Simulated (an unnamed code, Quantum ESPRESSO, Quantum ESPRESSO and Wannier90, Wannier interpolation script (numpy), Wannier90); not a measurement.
**SnAs: spin Hall conductivity from Wannier functions**

Aim: the intrinsic spin Hall conductivity of SnAs and its change with filling.

Main program and level: Quantum ESPRESSO and Wannier90; PBE, plane waves, spinors with spin–orbit coupling; Wannier interpolation.

The database entry behind the starting cell differs from later determinations by our own check (an axis about 0.7 % short against later determinations), so it need not match the best structure at ambient conditions.

## 1. Starting point

Symmetry: Fm-3m, No. 225, cubic system. Conventional cell: a = 5.681 Å, b = 5.681 Å, c = 5.681 Å, α = 90.00°, β = 90.00°, γ = 90.00°. Nearest to Sn lie 6 As at 2.84 Å. Nearest to As lie 6 Sn at 2.84 Å. Farther neighbours are not listed.

The cell is taken from the Crystallography Open Database. 

## 2. The state with spin–orbit coupling

Without spin–orbit coupling the spin Hall conductivity of a non-magnetic crystal vanishes, so the run uses two-component states. It also sets the energy scale for the windows of the Wannier step.

Input file scf.in:

```
&control
  calculation = 'scf', prefix = 'w', outdir = './tmp', pseudo_dir = './pseudo'
/
&system
  ibrav = 0, nat = 2, ntyp = 2
  ecutwfc = 71
  occupations = 'smearing', smearing = 'fd', degauss = 0.003675
  nbnd = 39
  noncolin = .true., lspinorb = .true.
/
&electrons
  conv_thr = 1e-09, mixing_beta = 0.4, mixing_mode = 'plain', electron_maxstep = 100
/
CELL_PARAMETERS angstrom
 0.00000000 2.84050000 2.84050000
 2.84050000 0.00000000 2.84050000
 2.84050000 2.84050000 0.00000000
ATOMIC_SPECIES
 Sn 1.0 Sn.upf
 As 1.0 As.upf
ATOMIC_POSITIONS crystal
 Sn 0.00000000 0.00000000 0.00000000
 As 0.50000000 0.50000000 0.50000000
K_POINTS automatic
 6 6 6 0 0 0
```

On the command line:

```sh
OMP_NUM_THREADS=1 mpirun -n 2 pw.x -nk 2 -in scf.in > scf.out
```

The program printed:

```text
[excerpt: banner, timings and solver notes left out]
Program PWSCF v.7.5 starts
     bravais-lattice index     =            0
     lattice parameter (alat)  =       7.5912  a.u.
     unit-cell volume          =     309.3221 (a.u.)^3
     number of atoms/cell      =            2
     number of atomic types    =            2
     number of electrons       =        29.00
     number of Kohn-Sham states=           39
     kinetic-energy cutoff     =      71.0000  Ry
     charge density cutoff     =     284.0000  Ry
     scf convergence threshold =      1.0E-09
     mixing beta               =       0.4000
     number of iterations used =            8  plain     mixing
     Exchange-correlation= PBE
                           (   1   4   3   4   0   0   0)
     Non magnetic calculation with spin-orbit
     celldm(1)=   7.591169  celldm(2)=   0.000000  celldm(3)=   0.000000
     celldm(4)=   0.000000  celldm(5)=   0.000000  celldm(6)=   0.000000
     crystal axes: (cart. coord. in units of alat)
               a(1) = (   0.000000   0.707107   0.707107 )
               a(2) = (   0.707107   0.000000   0.707107 )
               a(3) = (   0.707107   0.707107   0.000000 )
     reciprocal axes: (cart. coord. in units 2 pi/alat)
               b(1) = ( -0.707107  0.707107  0.707107 )
               b(2) = (  0.707107 -0.707107  0.707107 )
               b(3) = (  0.707107  0.707107 -0.707107 )
     PseudoPot. # 1 for Sn read from file:
     ./pseudo/Sn.upf
     Pseudo is Norm-conserving + core correction, Zval = 14.0
     Generated using ONCVPSP code by D. R. Hamann
     PseudoPot. # 2 for As read from file:
     ./pseudo/As.upf
     Pseudo is Norm-conserving + core correction, Zval = 15.0
     Generated using ONCVPSP code by D. R. Hamann
     atomic species   valence    mass     pseudopotential
     Sn               14.00     1.00000     Sn( 1.00)
     As               15.00     1.00000     As( 1.00)
     48 Sym. Ops., with inversion, found
   Cartesian axes
     site n.     atom                  positions (alat units)
         1        Sn     tau(   1) = (   0.0000000   0.0000000   0.0000000  )
         2        As     tau(   2) = (   0.7071068   0.7071068   0.7071068  )
     number of k points=    16  Fermi-Dirac smearing, width (Ry)=  0.0037
                       cart. coord. in units 2pi/alat
        k(    1) = (   0.0000000   0.0000000   0.0000000), wk =   0.0046296
        k(    2) = (   0.1178511   0.1178511  -0.1178511), wk =   0.0370370
[... cut ...]
   -23.5594 -23.5594 -10.4183 -10.4183 -10.4091 -10.4091  -9.4015  -9.4015
    -9.3811  -9.3811  -9.3467  -9.3467   1.1425   1.1425   5.7951   5.7951
     6.2761   6.2761   8.2426   8.2426   8.5106   8.5106  14.4709  14.4709
    19.2000  19.2000  19.7699  19.7699  21.0550  21.0550  23.6352
          k =-0.2357-0.4714 0.7071 (  3127 PWs)   bands (ev):
   -24.2896 -24.2896 -24.2893 -24.2893 -23.5631 -23.5631 -23.5627 -23.5627
   -23.5594 -23.5594 -10.4165 -10.4165 -10.4100 -10.4100  -9.3939  -9.3939
    -9.3786  -9.3786  -9.3585  -9.3585   0.4455   0.4455   4.7587   4.7587
     7.9288   7.9288   8.7575   8.7575  11.5798  11.5798  14.7175  14.7175
    16.5430  16.5430  17.4598  17.4598  19.2011  19.2011  22.4800
          k =-0.1179-0.3536 0.5893 (  3128 PWs)   bands (ev):
   -24.2899 -24.2899 -24.2890 -24.2890 -23.5632 -23.5632 -23.5625 -23.5625
   -23.5596 -23.5596 -10.4163 -10.4163 -10.4097 -10.4097  -9.3950  -9.3950
    -9.3772  -9.3772  -9.3577  -9.3577   1.1056   1.1056   4.0766   4.0766
     7.5183   7.5183   7.9014   7.9014  12.5733  12.5733  13.6656  13.6656
    17.6855  17.6855  18.2483  18.2483  19.7087  19.7087  19.9230
          k =-0.7071 0.2357 0.0000 (  3142 PWs)   bands (ev):
   -24.2903 -24.2903 -24.2897 -24.2897 -23.5637 -23.5637 -23.5633 -23.5633
   -23.5599 -23.5599 -10.4164 -10.4164 -10.4099 -10.4099  -9.3975  -9.3975
    -9.3791  -9.3791  -9.3530  -9.3530   1.2858   1.2858   4.9522   4.9522
     6.2646   6.2646   7.4760   7.4760  11.0979  11.0979  15.8134  15.8134
    16.1944  16.1944  19.4871  19.4871  20.0734  20.0734  21.9382
     the Fermi energy is    11.4876 ev
!    total energy              =    -369.61954222 Ry
     estimated scf accuracy    <          7.1E-11 Ry
     smearing contrib. (-TS)   =      -0.00049751 Ry
     internal energy E=F+TS    =    -369.61904472 Ry
     The total energy is F=E-TS. E is the sum of the following terms:
     one-electron contribution =    -147.90187780 Ry
     hartree contribution      =      92.32813963 Ry
     xc contribution           =     -91.61438513 Ry
     ewald contribution        =    -222.43092141 Ry
     convergence has been achieved in   9 iterations
     XML data file, charge density, pseudopotentials, collected wavefunctions
     Called by init_run:
     Called by electrons:
     Called by c_bands:
     Called by *egterg:
     Called by h_psi:
                                        0.00s GPU  (     327 calls)
     General routines
     Parallel routines
=------------------------------------------------------------------------------=
   JOB DONE.
=------------------------------------------------------------------------------=
=------------------------------------------------------------------------------=
   JOB DONE.
=------------------------------------------------------------------------------=
```

Wall time 47 s (2 MPI ranks of Arm Neoverse V1, shared host).

This step gave:

| Item | Value |
| --- | --- |
| Fermi energy | 11.49 eV |

The run, held to time reversal, converged; its Fermi energy lies at 11.49 eV on this program's zero.

## 3. Reference path

A path that lies mostly off the mesh serves as the test of the interpolation.

Input file bands.in:

```
&control
  calculation = 'bands', prefix = 'w', outdir = './tmp', pseudo_dir = './pseudo', verbosity = 'low'
/
&system
  ibrav = 0, nat = 2, ntyp = 2
  ecutwfc = 71
  occupations = 'smearing', smearing = 'fd', degauss = 0.003675
  nbnd = 39
  noncolin = .true., lspinorb = .true.
/
&electrons
  conv_thr = 1e-09, mixing_beta = 0.4, mixing_mode = 'plain', electron_maxstep = 100, diago_full_acc = .true.
/
CELL_PARAMETERS angstrom
 0.00000000 2.84050000 2.84050000
 2.84050000 0.00000000 2.84050000
 2.84050000 2.84050000 0.00000000
ATOMIC_SPECIES
 Sn 1.0 Sn.upf
 As 1.0 As.upf
ATOMIC_POSITIONS crystal
 Sn 0.00000000 0.00000000 0.00000000
 As 0.50000000 0.50000000 0.50000000
K_POINTS crystal_b
6
 0.00000000 0.00000000 0.00000000 10
 0.50000000 0.00000000 0.50000000 10
 0.62500000 0.25000000 0.62500000 10
 0.37500000 0.37500000 0.75000000 10
 0.00000000 0.00000000 0.00000000 10
 0.50000000 0.50000000 0.50000000 10
```

On the command line:

```sh
OMP_NUM_THREADS=1 mpirun -n 2 pw.x -nk 2 -in bands.in > bands.out
```

The program printed:

```text
[excerpt: banner, timings and solver notes left out]
[banner, memory and clock lines left out]
     bravais-lattice index     =            0
     lattice parameter (alat)  =       7.5912  a.u.
     unit-cell volume          =     309.3221 (a.u.)^3
     number of atoms/cell      =            2
     number of atomic types    =            2
     number of electrons       =        29.00
     number of Kohn-Sham states=           39
     kinetic-energy cutoff     =      71.0000  Ry
     charge density cutoff     =     284.0000  Ry
     Exchange-correlation= PBE
[...]
13.4296  13.4296  14.3364  14.3364  21.2749  21.2749  22.4079
          k = 0.3536 0.3536 0.3536 (  3142 PWs)   bands (ev):
   -24.2902 -24.2902 -24.2899 -24.2899 -23.5639 -23.5639 -23.5628 -23.5628
   -23.5604 -23.5604 -10.4192 -10.4192 -10.4071 -10.4071  -9.3972  -9.3972
    -9.3707  -9.3707  -9.3622  -9.3622   0.5497   0.5497   3.1810   3.1810
    11.0184  11.0184  11.2070  11.2070  12.5769  12.5769  13.0556  13.0556
    13.3479  13.3479  14.2916  14.2916  21.7442  21.7442  22.9411
     XML data file, pseudopotentials, collected wavefunctions
                                        0.00s GPU  (    1273 calls)
                                        0.00s GPU  (    1273 calls)
```

Wall time 1.9 min (2 MPI ranks); 3.8 min of CPU time.

## 4. States on the Wannier mesh

This interface needs every point of a uniform mesh, without symmetry, and many empty states for the outer window.

Input file nscf.in:

```
&control
  calculation = 'nscf', prefix = 'w', outdir = './tmp', pseudo_dir = './pseudo', verbosity = 'low'
/
&system
  ibrav = 0, nat = 2, ntyp = 2
  ecutwfc = 71
  occupations = 'smearing', smearing = 'fd', degauss = 0.003675
  nbnd = 46
  noncolin = .true., lspinorb = .true.
  nosym = .true., noinv = .true.
/
&electrons
  conv_thr = 1e-09, mixing_beta = 0.4, mixing_mode = 'plain', electron_maxstep = 100, diago_full_acc = .true.
/
CELL_PARAMETERS angstrom
 0.00000000 2.84050000 2.84050000
 2.84050000 0.00000000 2.84050000
 2.84050000 2.84050000 0.00000000
ATOMIC_SPECIES
 Sn 1.0 Sn.upf
 As 1.0 As.upf
ATOMIC_POSITIONS crystal
 Sn 0.00000000 0.00000000 0.00000000
 As 0.50000000 0.50000000 0.50000000
K_POINTS crystal
64
 0.0000000000 0.0000000000 0.0000000000 0.01562500
 0.0000000000 0.0000000000 0.2500000000 0.01562500
 0.0000000000 0.0000000000 0.5000000000 0.01562500
 ... (the rest of the uniform mesh)
```

On the command line:

```sh
OMP_NUM_THREADS=1 mpirun -n 2 pw.x -nk 2 -in nscf.in > nscf.out
```

The program printed:

```text
[excerpt: banner, timings and solver notes left out]
[banner, memory and clock lines left out]
     bravais-lattice index     =            0
     lattice parameter (alat)  =       7.5912  a.u.
     unit-cell volume          =     309.3221 (a.u.)^3
     number of atoms/cell      =            2
     number of atomic types    =            2
     number of electrons       =        29.00
     number of Kohn-Sham states=           46
     kinetic-energy cutoff     =      71.0000  Ry
     charge density cutoff     =     284.0000  Ry
[...]
-23.5597 -23.5597 -10.4174 -10.4174 -10.4113 -10.4113  -9.3893  -9.3893
    -9.3762  -9.3762  -9.3697  -9.3697  -0.8437  -0.8437   5.8564   5.8564
    10.6211  10.6211  10.8901  10.8901  12.4962  12.4962  14.5620  14.5620
    14.9885  14.9885  15.3435  15.3435  18.4299  18.4299  19.4212  19.4212
    19.4215  19.4215  24.3881  24.3881  24.6619  24.6619
     the Fermi energy is    11.2118 ev
     (compare with:    11.4876 eV, computed in scf)
     XML data file, pseudopotentials, collected wavefunctions
                                        0.00s GPU  (    1346 calls)
                                        0.00s GPU  (    1346 calls)
```

Elapsed: 2.6 min, on 2 MPI ranks; 5.1 min of CPU time.

## 5. The interface to Wannier90

Overlaps between neighbouring points give spreads and the position operator; the spin matrices serve the spin current.

Input file pw2wan.in:

```
&inputpp
  outdir = './tmp', prefix = 'w', seedname = 'w'
  write_mmn = .true., write_amn = .true., write_spn = .true., spn_formatted = .true.
/
```

On the command line:

```sh
OMP_NUM_THREADS=1 mpirun -n 2 pw2wannier90.x -in pw2wan.in > pw2wannier90.out
```

The program printed:

```text
[excerpt: banner, timings and solver notes left out]
[banner, memory and clock lines left out]
     Reading nscf_save data
     ./tmp/w.save/
     IMPORTANT: XC functional enforced from input :
     Exchange-correlation= PBE
                           (   1   4   3   4   0   0   0)
     Any further DFT definition will be discarded
     Please, verify this is what you really want
     Reading collected, re-writing distributed wavefunctions
      Spin CASE ( non-collinear )
  Wannier mode is: standalone
  -----------------
  *** Reading nnkp
  -----------------
[...]
0.000000    0.000000    0.000000  1  1  1    1.000000
[... cut ...]
  *** Compute  A projections
  Number of local k points =       64
  AMN calculated
  ---------------
  *** Compute  M
  ---------------
  Number of local k points =       64
  MMN calculated
  ------------------
  *** Compute  Spin
  ------------------
  Number of local k points =       64
  SPIN calculated
  *** Orbital terms are not computed
  *** SHC terms are not computed
  ----------------
  *** Write bands
  ----------------
  *** Plot info is not printed
  *** Parity info is not printed
  ------------
  *** Stop pp
  ------------
     Internal routines:
     Internal routines:
```

It took 28 s on 2 MPI ranks.

## 6. Subspace and localisation

Wannier90 first disentangles the subspace, then fixes the gauge.

Input file w.win:

```
num_wann = 16
num_bands = 26
exclude_bands = 1-20
dis_win_max = 20.69
dis_froz_max = 14.19
dis_num_iter = 200
dis_conv_tol = 1e-7
dis_mix_ratio = 0.8
num_iter = 200
conv_tol = 1e-6
conv_window = 4
num_print_cycles = 50
guiding_centres = true
spinors = true
spn_formatted = true
write_u_matrices = true
begin projections
f=0.000000,0.000000,0.000000:s;p
f=0.500000,0.500000,0.500000:s;p
end projections
begin unit_cell_cart
ang
 0.00000000 2.84050000 2.84050000
 2.84050000 0.00000000 2.84050000
 2.84050000 2.84050000 0.00000000
end unit_cell_cart
begin atoms_frac
Sn 0.00000000 0.00000000 0.00000000
As 0.50000000 0.50000000 0.50000000
end atoms_frac
mp_grid = 4 4 4
begin kpoints
 0.0000000000 0.0000000000 0.0000000000
 0.0000000000 0.0000000000 0.2500000000
 0.0000000000 0.0000000000 0.5000000000
 ... (the rest of the uniform mesh)
end kpoints
```

On the command line:

```sh
OMP_NUM_THREADS=1 mpirun -n 2 wannier90.x w > wannier90.out
```

The program printed:

```text
[excerpt: banners, tables of k-points and intermediate centres left out]
                                    SYSTEM
                                    ------
                              Lattice Vectors (Ang)
                    a_1     0.000000   2.840500   2.840500
                    a_2     2.840500   0.000000   2.840500
                    a_3     2.840500   2.840500   0.000000
                   Unit Cell Volume:      45.83681  (Ang^3)
                        Reciprocal-Space Vectors (Ang^-1)
                    b_1    -1.106000   1.106000   1.106000
                    b_2     1.106000  -1.106000   1.106000
                    b_3     1.106000   1.106000  -1.106000
 *----------------------------------------------------------------------------*
 |   Site       Fractional Coordinate          Cartesian Coordinate (Ang)     |
 +----------------------------------------------------------------------------+
 | sn   1   0.00000   0.00000   0.00000   |    0.00000   0.00000   0.00000    |
 | as   1   0.50000   0.50000   0.50000   |    2.84050   2.84050   2.84050    |
 *----------------------------------------------------------------------------*
                                ------------
                                K-POINT GRID
                                ------------
             Grid size =  4 x  4 x  4      Total points =   64
 *---------------------------------- MAIN ------------------------------------*
 |  Number of Wannier Functions               :                16             |
 |  Number of Objective Wannier Functions     :                16             |
 |  Number of input Bloch states              :                26             |
[... cut ...]
 +---------------------------------------------------------------------+<-- DIS
 |  Iter     Omega_I(i-1)      Omega_I(i)      Delta (frac.)    Time   |<-- DIS
 +---------------------------------------------------------------------+<-- DIS
[... further iterations ...]
             <<<      Delta < 1.000E-07  over  3 iterations     >>>
             <<< Disentanglement convergence criteria satisfied >>>
        Final Omega_I    26.11904395 (Ang^2)
 +----------------------------------------------------------------------------+
 Writing checkpoint file w.chk... done
 *------------------------------- WANNIERISE ---------------------------------*
[... further iterations ...]
 Initial State
[... further iterations ...]
    100    -0.109E-03     0.0529689511       39.2474854398  <-- CONV
    150    -0.107E-02     0.1601460509       39.2543940062  <-- CONV
    200    -0.834E-04     0.0380010992       39.2456880448  <-- CONV
 Final State
  WF centre and spread    1  ( -0.002955,  0.000829,  0.000898 )     1.55938021
  WF centre and spread    2  (  0.001022,  0.000164,  0.002514 )     1.55865734
  WF centre and spread    3  ( -0.000174,  0.000258, -0.001084 )     3.05283374
  WF centre and spread    4  (  0.000135,  0.000560, -0.002782 )     3.05267388
  WF centre and spread    5  (  0.003263,  0.000115,  0.000196 )     3.09519364
  WF centre and spread    6  ( -0.001121, -0.000182,  0.000099 )     3.06753712
  WF centre and spread    7  (  0.000088, -0.000986,  0.001115 )     3.07774714
  WF centre and spread    8  (  0.000017, -0.000277, -0.000408 )     3.05834497
  WF centre and spread    9  (  2.839379,  2.841291,  2.840590 )     1.17013617
  WF centre and spread   10  (  2.840302,  2.841679,  2.840615 )     1.17064104
  WF centre and spread   11  (  2.840855,  2.840174,  2.840431 )     2.57567786
  WF centre and spread   12  (  2.840035,  2.840398,  2.840388 )     2.57617160
  WF centre and spread   13  (  2.841766,  2.846329,  2.850523 )     2.54093694
  WF centre and spread   14  (  2.840458,  2.843411,  2.838120 )     2.56444615
  WF centre and spread   15  (  2.840872,  2.839553,  2.837479 )     2.55594824
  WF centre and spread   16  (  2.838890,  2.838160,  2.842589 )     2.56936200
  Sum of centres and spreads ( 22.722832, 22.731477, 22.731281 )    39.24568804
         Spreads (Ang^2)       Omega I      =    26.119043948
        ================       Omega D      =     0.010454391
                               Omega OD     =    13.116189706
    Final Spread (Ang^2)       Omega Total  =    39.245688045
 Writing checkpoint file w.chk... done
 *---------------------------------------------------------------------------*
 |                               PLOTTING                                    |
 *---------------------------------------------------------------------------*
 All done: wannier90 exiting
```

Read from the output:

- gauge-invariant spread: 26.12 Å²
- diagonal spread: 0.01045 Å²
- off-diagonal spread: 13.12 Å²
- total spread: 39.25 Å²

[end of part 1 of 2]

[Logs and program files are shortened in this print: banners, set-up blocks, solver, clock and traceback lines can be left out without a mark of their own.]

[Logs are printed without paths, hosts, clocks, repeated set-up lines and the standing remarks that a program may print on its own settings, such as how far it seeks lower states.]

[Hosts, paths, dates, database ids (printed as entryN), source tags and the programs' standing remarks are cut or masked in the printed files.]

[Where a cell is said to come from a database of computed structures, the database is the Materials Project.]

[Lattice constants of own cells that a recipe calls measured were typed without a cited source.]
